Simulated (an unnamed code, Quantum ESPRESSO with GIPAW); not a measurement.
# KRb2InF6: telling polymorphs apart by 19F NMR

All values are calculated: GIPAW with PBEsol, plane-wave PAW files from pslibrary 1.0.0 recipes, without spin-orbit coupling (Quantum ESPRESSO with GIPAW, a patched development version). Shifts follow from reference lines fitted to measured solids with this functional and these files. 19F: δ = (90.6 − σ) / 1.258, zero at CFCl3, fitted to 14 measured values, from BaF2, BaLiF3, CdF2, InF3, K3YF6, KF, LiF, MgF2 and NaF and others, with a scatter of 7.1 ppm r.m.s. (CaF2, LaF3 and ScF3 fall off this line, as semilocal functionals put their cations' empty d or f shells too low, and are left out), on σ without the shape term. Kinds of site that fitted badly were split off after the misses were seen, so the scatter is that of the points kept. Spans are on the shift scale, from tensors without the shape term.

The cells are database entries; some may be high-pressure or high-temperature forms.

2 structures of KRb2InF6 from crystal databases, some of which may be hypothetical or stable only far from ambient conditions:

```csv
form,space group,atoms in the primitive cell,its edges (Å),geometry,F sites
A,Fm-3m,10,"6.43, 6.43, 6.43",atoms relaxed,bound to InKRb4 (6 atoms)
B,I4/m,10,"6.43, 6.43, 6.43",atoms relaxed,bound to InKRb4 (4 atoms); bound to InKRb4 (2 atoms)
```

One of them gives these 19F lines:

```csv
δ_iso (ppm),relative area,span (ppm)
-167.0,1,78.8
```

Simulated spectrum: 19F MAS at 40 kHz, 16.4 T (657.3 MHz), lines broadened by 2 ppm; rigid lattice, with dipolar and J couplings left out. Its lines over 1.5 % of the strongest:

```csv
δ (ppm),area
-106.2,0.06
-167.0,1.00
-227.9,0.05
```

**Question.** Which form is it?

Form A (Fm-3m). The calculated lines of all forms:

```csv
form,δ_iso (ppm),relative area,span (ppm)
A,-167.0,1,78.8
B,-157.6,2,61.8
B,-166.6,1,80.9
```

What tells it apart: from B, the number of sites (1 against 2).

Measured cost of this study's runs, whether or not they are used above (PBEsol, KRb2InF6, 10 atoms, k-mesh 4×4×4), on shared hosts:

| program | run | cutoff | hardware | runs | wall time |
| --- | --- | --- | --- | --- | --- |
| unnamed code | SCF and fields at the nuclei | 420 eV | 4 threads of Arm Neoverse V2 | 2 | 1.4 s each |

Each time is that of one step. Some steps read the files of earlier runs, which need not all be listed here.

[Logs are printed without paths, hosts, clocks, repeated set-up lines and the standing remarks that a program may print on its own settings, such as how far it seeks lower states.]

[Hosts, paths, dates, database ids (printed as entryN), source tags and the programs' standing remarks are cut or masked in the printed files.]

[This study's Quantum ESPRESSO runs used a patched development version (8.0dev).]
